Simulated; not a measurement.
# Structural relaxation of ThTi2O6 (C2/m) (108 atoms)

Aim: bring ThTi2O6 (C2/m) (108 atoms) to a nearby minimum of the energy and see what moves.

Main program and level: unnamed code; Kohn-Sham DFT, RPBE, PAW (set soft_2), plane waves.

## 1. Set-up

The cell holds 108 atoms: 12 Th, 24 Ti and 72 O. Cell: a = 9.822 Å, b = 11.472 Å, c = 14.072 Å, α = 90.0°, β = 118.8°, γ = 90.0°. It derives from ThTi2O6 (C2/m), repeated 1×3×2. ThTi2O6, space group C2/m, structure from the Crystallography Open Database, 1 x 3 x 2 conventional cells; every coordinate displaced by a Gaussian of 0.01 Å.

Limits known from the start: Only the Γ point is sampled, in a cell whose shortest periodic width is 9 Å. Spin–orbit coupling is left out, which matters for the levels of the heavy elements.

## 2. Single point at the start

The forces at the start show how far the geometry lies from a minimum of this functional.

The input, input.yaml:

```yaml
crystal:
  lattice:
    - [9.822, 0.0, 0.0]
    - [0.0, 11.472, 0.0]
    - [-6.78784, 0.0, 12.32665]
  atoms:
    - { symbol: Th, position: [0.00075, 0.0016, 0.00114] }
    - { symbol: Th, position: [0.5009, 0.16598, 0.00014] }
    - { symbol: Ti, position: [0.82186, 0.00015, 0.19713] }
    - { symbol: Ti, position: [0.17916, 0.0006, 0.30269] }
    [... 98 atom lines left out ...]
    - { symbol: O, position: [0.47256, 0.83337, 0.6558] }
    - { symbol: O, position: [0.52556, 0.83186, 0.84267] }
    - { symbol: O, position: [0.65933, 0.66695, 0.55722] }
    - { symbol: O, position: [0.34332, 0.66507, 0.94291] }
    - { symbol: O, position: [0.15941, 0.83393, 0.55795] }
    - { symbol: O, position: [0.84003, 0.83258, 0.94216] }
kpoints:
  mp_grid: { grid: [1, 1, 1] }
hamiltonian:
  xc: rpbe
scf:
  occupations: { method: fixed }
output:
  forces: true
  stress: true
  populations: intrinsic
  dos:
    method: { smearing: { sigma: 0.15 } }
    de: 0.1
    projected: { site_lists: { O: [O], Th: [Th], Ti: [Ti] } }
  eigenvalues: true
```

Started as:

```bash
$ dft run input.yaml --threads 4 --pin off --max-ram 8192MiB --backend cpu --events-out ev --progress --plain --runs-dir out
```

The job ended after 35 s (4 threads of Arm Neoverse V2, shared host; peak memory 2.3 GiB; 2.2 min of CPU time).

Numbers from this run:

```yaml
free_energy: -260275.0578 eV
free_energy_per_atom: -2409.9542 eV/atom
scf_cycles: 11
pressure: 8.521 GPa
r_m_s_force_component: 0.7962 eV/Å
longest_force: 2.181 eV/Å
fermi_energy: 8.628 eV
spacing_of_highest_filled_and_lowest_empty_level: 3.271 eV
```

The r.m.s. force component of 0.80 eV/Å and the pressure of 8.5 GPa set the starting point.

Neighbours are counted within 2.64 Å (O-Ti), 3.18 Å (O-Th).

Length of the force by element and coordination:

| element | coordination | atoms | mean length of the force (eV/Å) | spread | least | most |
| --- | --- | --- | --- | --- | --- | --- |
| O | all | 72 | 1.50 | 0.263 | 1.01 | 2.18 |
| O | 3 | 48 | 1.62 | 0.244 | 1.01 | 2.18 |
| O | 4 | 24 | 1.27 | 0.08 | 1.15 | 1.44 |
| Th | all | 12 | 0.367 | 0.181 | 0.138 | 0.729 |
| Ti | all | 24 | 1.19 | 0.269 | 0.706 | 1.54 |

## 3. Relaxation

The atoms are relaxed in the fixed cell, aiming at the force tolerance of the input.

input.yaml, the sections that differ from step 2:

```yaml
output:
  forces: true
relax:
  f_tol: 0.05
  max_steps: 200
# crystal, kpoints, hamiltonian, scf: as in step 2
```

Wall time 85 s (4 threads); peak memory 2.3 GiB; 5.5 min of CPU time.

Step by step:

| step | energy less that of the first step (eV) | largest force component (eV/Å) |
| --- | --- | --- |
| 1 | 0.0000 | 1.7685 |
| 2 | -3.5428 | 1.0553 |
| 3 | -4.3196 | 0.1396 |
| 4 | -4.3720 | 0.0682 |
| 5 | -4.3829 | 0.0139 |

The atoms that moved most (Å):

| atom | dx | dy | dz | length |
| --- | --- | --- | --- | --- |
| O64 | 0.173 | 0.001 | 0.069 | 0.186 |
| O79 | -0.173 | 0.006 | -0.050 | 0.180 |
| O82 | 0.170 | -0.002 | 0.051 | 0.177 |
| O80 | 0.172 | -0.005 | 0.042 | 0.177 |
| O28 | 0.164 | 0.006 | 0.060 | 0.175 |
| O98 | 0.159 | 0.006 | 0.064 | 0.172 |
| O61 | -0.162 | 0.007 | -0.051 | 0.170 |
| O62 | 0.160 | 0.014 | 0.055 | 0.170 |

The relaxation changed the energy by -40.6 meV/atom, and atoms moved by 0.091 Å r.m.s., 0.19 Å at most.

## 4. Local order after relaxation

Bonds before and after, by the cutoffs listed below:

| pair | bonds before | bonds after | mean before (Å) | mean after (Å) | spread before (Å) | spread after (Å) |
| --- | --- | --- | --- | --- | --- | --- |
| O-Ti | 144 | 144 | 1.965 | 1.979 | 0.127 | 0.096 |
| O-Th | 96 | 96 | 2.506 | 2.455 | 0.264 | 0.222 |

Density 6.08 g/cm³, 12.86 Å³ an atom.

g(r), total and by pair (bins of 0.2 Å):

| r (Å) | total | O-O | O-Ti | O-Th | Ti-Ti | Ti-Th | Th-Th |
| --- | --- | --- | --- | --- | --- | --- | --- |
| 1.80 | 1.29 | 0.00 | 4.37 | 0.00 | 0.00 | 0.00 | 0.00 |
| 2.00 | 1.70 | 0.00 | 5.72 | 0.00 | 0.00 | 0.00 | 0.00 |
| 2.20 | 0.51 | 0.00 | 1.70 | 0.00 | 0.00 | 0.00 | 0.00 |
| 2.40 | 1.45 | 0.42 | 0.00 | 8.50 | 0.00 | 0.00 | 0.00 |
| 2.60 | 1.14 | 2.56 | 0.00 | 0.00 | 0.00 | 0.00 | 0.00 |
| 2.80 | 0.89 | 1.35 | 0.00 | 1.93 | 0.00 | 0.00 | 0.00 |
| 3.00 | 1.13 | 2.28 | 0.00 | 0.00 | 2.44 | 0.00 | 0.00 |
| 3.20 | 0.89 | 1.50 | 0.00 | 0.00 | 4.57 | 0.00 | 0.00 |
| 3.40 | 0.59 | 1.34 | 0.00 | 0.00 | 0.00 | 0.00 | 0.00 |
| 3.60 | 0.69 | 0.00 | 1.14 | 0.00 | 0.00 | 7.20 | 0.00 |
| 3.80 | 1.09 | 1.22 | 0.00 | 1.07 | 3.15 | 3.23 | 6.30 |
| 4.00 | 1.45 | 0.99 | 2.91 | 0.00 | 0.00 | 2.99 | 0.00 |
| 4.20 | 0.89 | 0.00 | 2.11 | 1.76 | 0.00 | 0.00 | 0.00 |
| 4.40 | 1.17 | 0.77 | 2.01 | 1.53 | 0.00 | 0.00 | 0.00 |
| 4.60 | 0.91 | 1.31 | 0.36 | 1.50 | 0.00 | 0.00 | 0.00 |
| 4.80 | 1.49 | 0.67 | 1.99 | 3.41 | 1.94 | 0.00 | 0.00 |
| 5.00 | 0.54 | 0.81 | 0.62 | 0.00 | 0.00 | 0.00 | 0.00 |
| 5.20 | 1.15 | 1.84 | 0.29 | 0.00 | 3.31 | 0.00 | 6.60 |
| 5.40 | 1.71 | 2.08 | 0.27 | 2.11 | 1.62 | 6.27 | 0.00 |
| 5.60 | 0.18 | 0.24 | 0.00 | 0.51 | 0.00 | 0.00 | 0.00 |
| 5.80 | 0.81 | 0.46 | 1.58 | 0.89 | 0.00 | 0.00 | 0.00 |
| 6.00 | 1.05 | 1.44 | 0.65 | 1.25 | 0.62 | 0.00 | 0.00 |
| 6.20 | 0.98 | 0.86 | 1.01 | 0.80 | 1.17 | 2.38 | 0.00 |
| 6.40 | 0.86 | 0.95 | 1.12 | 0.00 | 0.00 | 2.19 | 0.00 |
| 6.60 | 1.14 | 1.28 | 1.40 | 0.00 | 2.10 | 0.00 | 4.20 |
| 6.80 | 0.94 | 0.78 | 0.66 | 2.01 | 0.00 | 2.04 | 0.00 |
| 7.00 | 1.18 | 0.95 | 1.73 | 1.24 | 0.94 | 0.00 | 1.86 |
| 7.20 | 0.99 | 0.20 | 1.77 | 1.79 | 1.34 | 0.90 | 0.00 |

Bonds by pair of elements; cutoffs follow the first minimum of g(r), held within bounds set by covalent radii, and pairs that aren't listed don't count as bonded:

| pair A-B | cutoff (Å) | bonds | mean length (Å) | spread (Å) | shortest (Å) | B about A | A about B |
| --- | --- | --- | --- | --- | --- | --- | --- |
| O-Ti | 2.64 | 144 | 1.98 | 0.096 | 1.85 | 2 | 6 |
| O-Th | 3.18 | 96 | 2.46 | 0.222 | 2.31 | 1.33 | 8 |

How many atoms have how many bonded neighbours:

| element | mean | 3 | 4 | 6 | 8 |
| --- | --- | --- | --- | --- | --- |
| O | 3.33 | 48 | 24 | 0 | 0 |
| Th | 8 | 0 | 0 | 0 | 12 |
| Ti | 6 | 0 | 0 | 24 | 0 |

Bond angles, per cent of each kind in bins of 5°:

| angle (°) | O-Ti-O | O-Th-O | Th-O-Ti | Ti-O-Ti | Th-O-Th |
| --- | --- | --- | --- | --- | --- |
| 60–65 | 0.0 | 21.4 | 0.0 | 0.0 | 0.0 |
| 65–70 | 0.0 | 0.0 | 0.0 | 0.0 | 0.0 |
| 70–75 | 0.0 | 7.1 | 0.0 | 0.0 | 0.0 |
| 75–80 | 20.0 | 0.0 | 0.0 | 0.0 | 0.0 |
| 80–85 | 6.7 | 0.0 | 0.0 | 0.0 | 0.0 |
| 85–90 | 13.3 | 14.3 | 0.0 | 0.0 | 0.0 |
| 90–95 | 13.3 | 14.3 | 28.6 | 0.0 | 0.0 |
| 95–100 | 6.7 | 0.0 | 14.3 | 0.0 | 0.0 |
| 100–105 | 13.3 | 0.0 | 0.0 | 75.0 | 0.0 |
| 105–110 | 6.7 | 7.1 | 0.0 | 0.0 | 100.0 |
| 110–115 | 0.0 | 0.0 | 0.0 | 0.0 | 0.0 |
| 115–120 | 0.0 | 21.4 | 42.9 | 0.0 | 0.0 |
| 120–125 | 0.0 | 0.0 | 0.0 | 0.0 | 0.0 |
| 125–130 | 0.0 | 0.0 | 0.0 | 0.0 | 0.0 |
| 130–135 | 0.0 | 0.0 | 0.0 | 0.0 | 0.0 |
| 135–140 | 0.0 | 0.0 | 14.3 | 0.0 | 0.0 |
| 140–145 | 0.0 | 0.0 | 0.0 | 0.0 | 0.0 |
| 145–150 | 0.0 | 0.0 | 0.0 | 0.0 | 0.0 |
| 150–155 | 6.7 | 0.0 | 0.0 | 25.0 | 0.0 |
| 155–160 | 6.7 | 0.0 | 0.0 | 0.0 | 0.0 |
| 160–165 | 0.0 | 0.0 | 0.0 | 0.0 | 0.0 |
| 165–170 | 0.0 | 0.0 | 0.0 | 0.0 | 0.0 |
| 170–175 | 6.7 | 0.0 | 0.0 | 0.0 | 0.0 |
| 175–180 | 0.0 | 14.3 | 0.0 | 0.0 | 0.0 |

Bond angles (no mean is given where the spread exceeds 20°):

| angle | count | mean (°) | spread (°) |
| --- | --- | --- | --- |
| O-Ti-O | 360 | - | - |
| O-Th-O | 336 | - | - |
| Th-O-Ti | 168 | 111 | 15.1 |
| Ti-O-Ti | 96 | - | - |
| Th-O-Th | 24 | 110 | 0 |

Bond length by coordination (bonds to H left out):

| element | coordination | atoms | mean bond length (Å) |
| --- | --- | --- | --- |
| O | 3 | 48 | 2.13 |
| O | 4 | 24 | 2.23 |

For some of the pairs, g(r) has its first main peak near 1.97 Å (O-Ti), 2.33 Å (O-Th), 3.14 Å (Ti-Ti), 3.58 Å (Ti-Th) and 3.82 Å (Th-Th). Counting bonds as in the table, 67 % of O atoms have 3, all Th atoms have 8 and all Ti atoms have 6 bonded neighbours.

## 5. Single point at the relaxed geometry

One more single point at the end of the walk gives the fuller output and checks the residual forces.

The input, input.yaml:

```yaml
crystal:
  lattice:
    - [9.822, 0.0, 0.0]
    - [0.0, 11.472, 0.0]
    - [-6.78784, 0.0, 12.32665]
  atoms:
    - { symbol: Th, position: [1.0, 0.99992, 1.0e-05] }
    - { symbol: Th, position: [0.49967, 0.16649, 0.99988] }
    - { symbol: Ti, position: [0.82247, 0.9999, 0.19532] }
    - { symbol: Ti, position: [0.17738, 0.99985, 0.30462] }
    [... 98 atom lines left out ...]
    - { symbol: O, position: [0.47707, 0.83324, 0.6556] }
    - { symbol: O, position: [0.52265, 0.83316, 0.84427] }
    - { symbol: O, position: [0.65612, 0.66654, 0.55218] }
    - { symbol: O, position: [0.34382, 0.66651, 0.94768] }
    - { symbol: O, position: [0.15602, 0.83327, 0.55217] }
    - { symbol: O, position: [0.84363, 0.83333, 0.94773] }
kpoints:
  mp_grid: { grid: [1, 1, 1] }
hamiltonian:
  xc: rpbe
scf:
  occupations: { method: fixed }
output:
  forces: true
  stress: true
  populations: true
  dos:
    method: { smearing: { sigma: 0.08 } }
    de: 0.1
    projected: { site_lists: { O: [O], Th: [Th], Ti: [Ti] } }
  eigenvalues: true
  write_density: true
  write_potential: true
  volumetric_format: npy
```

Wall time 40 s (4 threads); peak memory 2.3 GiB; 2.6 min of CPU time.

Read from the output:

```yaml
free_energy: -260279.4406 eV
free_energy_per_atom: -2409.9948 eV/atom
scf_cycles: 10
pressure: 6.59 GPa
r_m_s_force_component: 0.00482 eV/Å
longest_force: 0.01413 eV/Å
fermi_energy: 8.535 eV
spacing_of_highest_filled_and_lowest_empty_level: 3.109 eV
spilling_of_the_projection: 0.00313
```

Löwdin charges by element and coordination (they lack the spilled electrons, 0.025 e an atom on average):

| element | coordination | atoms | mean charge (e) | spread | least | most |
| --- | --- | --- | --- | --- | --- | --- |
| O | all | 72 | -0.610 | 0.0604 | -0.690 | -0.543 |
| O | 3 | 48 | -0.570 | 0.0266 | -0.597 | -0.543 |
| O | 4 | 24 | -0.689 | 1.0e-4 | -0.690 | -0.689 |
| Th | all | 12 | 1.16 | 0 | 1.16 | 1.16 |
| Ti | all | 24 | 1.36 | 0 | 1.36 | 1.36 |

States in the cell by windows of 1 eV, zero at the Fermi level; the larger projections on atomic orbitals stand beside the total:

| from (eV) | to (eV) | total | O p | Ti d | Th p |
| --- | --- | --- | --- | --- | --- |
| -14 | -13 | 34.9 | 2.2 | 0.5 | 24.2 |
| -13 | -12 | 28.4 | 1.3 | 0.4 | 17.6 |
| -12 | -5 | 0.0 | 0.0 | 0.0 | 0.0 |
| -5 | -4 | 16.8 | 11.8 | 3.2 | 0.0 |
| -4 | -3 | 104.6 | 73.7 | 18.9 | 0.5 |
| -3 | -2 | 91.0 | 67.3 | 13.3 | 1.4 |
| -2 | -1 | 103.5 | 85.2 | 8.6 | 1.0 |
| -1 | 0 | 112.7 | 100.3 | 4.0 | 1.8 |
| 0 | 1 | 3.4 | 3.0 | 0.0 | 0.1 |
| 1 | 3 | 0.0 | 0.0 | 0.0 | 0.0 |
| 3 | 4 | 76.6 | 7.8 | 64.1 | 0.0 |
| 4 | 5 | 67.4 | 11.4 | 50.5 | 0.0 |

The curve was stored every 0.10 eV, coarse against its broadening of 0.08 eV, so these counts are rough.

With fixed occupations the program's Fermi level is the highest filled level; weight inside the gap is the broadening of levels at its edges.

Between -26 and -14 eV lie 153 more states.

The stored curve holds about 648 of the 864 electrons; the rest, give or take the few that broadening carries across the Fermi level, lie in deeper levels below its range.

The levels nearest the highest filled one (over half full), pooled over k-points and spins:

| level less the highest filled one (eV) | occupation |
| --- | --- |
| -0.114 | 2 |
| -0.114 | 2 |
| -0.0777 | 2 |
| -0.0655 | 2 |
| -0.0653 | 2 |
| 0 | 2 |
| 3.11 | 0 |
| 3.19 | 0 |
| 3.3 | 0 |
| 3.34 | 0 |
| 3.39 | 0 |
| 3.42 | 0 |

Mean Löwdin charges: O -0.61, Th +1.16, Ti +1.36 e (they miss 0.31 % of the electrons, so they add up to more than the cell's charge). The largest share in the top eV of filled states is O p (90 % of the projected weight), and in the lowest eV of empty states Ti d (83 % of the projected weight).

## 6. Summary of results

```yaml
energy_change_in_the_relaxation: -40.58 meV/atom
r_m_s_displacement: 0.091 Å
largest_displacement: 0.186 Å
free_energy_per_atom: -2409.9948 eV/atom
density: 6.08 g/cm³
pressure: 6.59 GPa
r_m_s_force_component: 0.00482 eV/Å
spacing_of_highest_filled_and_lowest_empty_level: 3.109 eV
wall_time_of_the_3_dft_runs: 2.7 min
```

In words: Relaxation lowers the energy by 40.6 meV/atom and moves atoms by 0.091 Å r.m.s.; the r.m.s. force component goes from 0.80 to 0.0048 eV/Å, the pressure goes from 8.5 to 6.6 GPa, and the gap from 3.27 to 3.11 eV. By the final cutoffs no bond was broken or made. From the first step to the last the energy fell by 4.383 eV, and the largest move was 0.19 Å (O64). The O-Th bonds change most in mean length: from 2.506 Å (spread 0.264) to 2.455 Å (spread 0.222). Counting bonds as in the table, 67 % of O atoms have 3, all Th atoms have 8 and all Ti atoms have 6 bonded neighbours. Between filled and empty levels lie 3.11 eV at Γ alone; the mesh holds the band edges only if they fold onto it, so the gap at this level can be narrower or closed.

What to keep in mind: The pressure of 6.6 GPa means that a free cell would grow at this level.

[Logs are printed without paths, hosts, clocks, repeated set-up lines and the standing remarks that a program may print on its own settings, such as how far it seeks lower states.]

[Hosts, paths, dates, database ids (printed as entryN), source tags and the programs' standing remarks are cut or masked in the printed files.]
